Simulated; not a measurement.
In doubt: one-shot GW on d or f shells is unsure, so the values of those runs are not to be relied on.

Two G0W0 runs on AgBr (Bromargyrite).

The structure is cubic, space group Fm-3m (No. 225). The conventional cell has a = 5.774 Å, b = 5.774 Å, c = 5.774 Å, α = 90.00°, β = 90.00°, γ = 90.00°. Ag has 6 Br at 2.89 Å nearest. Nearest to Br lie 6 Ag at 2.89 Å. Farther neighbours and most contacts between anions are not listed.

```
Ag Br
1.0
     0.00000    2.88725    2.88725
     2.88725    0.00000    2.88725
     2.88725    2.88725    0.00000
Ag Br
1 1
Direct
  0.00000 0.00000 0.00000
  0.50000 0.50000 0.50000
```

The cell and positions come from the Crystallography Open Database and are kept as given unless a step says otherwise.

The first (start PBE, 4×4×4 mesh, 50 empty bands, screening to 60 eV, PAW set soft_1 files; 1 × NVIDIA H100 80GB HBM3 (shared by 6 runs) with 3 threads of AMD EPYC 7R13 (Zen 3), shared host) gave, on its mesh: starting gap 0.67 eV, G0W0 gap 1.54 eV, RPA ε∞ (mean) 6.71, 5.8 s.

The second gave: starting gap 0.67 eV, G0W0 gap 1.66 eV, RPA ε∞ (mean) 6.67, 6.7 s.

Q: What was changed in the input? Choose among start, files, mesh, bands and cutoff, frequency model or another key.

Changed: empty bands from 50 to 143 and screening cutoff (eV) from 60 to 120. The starting gap stayed, which rules out the functional and points to the GW step. Other changes could give like numbers; this is the one that was made.

Limits: not at the basis limit; d shell near the gap, gap tends to lie low; no spin-orbit coupling; coarse k mesh.

[Paths, hosts, dates, memory and timing lines, banners, echoed tables and standing remarks are left out of the program output.]

[Logs are printed without paths, hosts, clocks, repeated set-up lines and the standing remarks that a program may print on its own settings, such as how far it seeks lower states.]

[Runs of the session that timed out or met a known fault of the program may be left out.]

[Cells called generated may have been cut or substituted from an entry of the Crystallography Open Database or the Materials Project.]

[Hosts, paths, dates, database ids (printed as entryN), source tags and the programs' standing remarks are cut or masked in the printed files.]
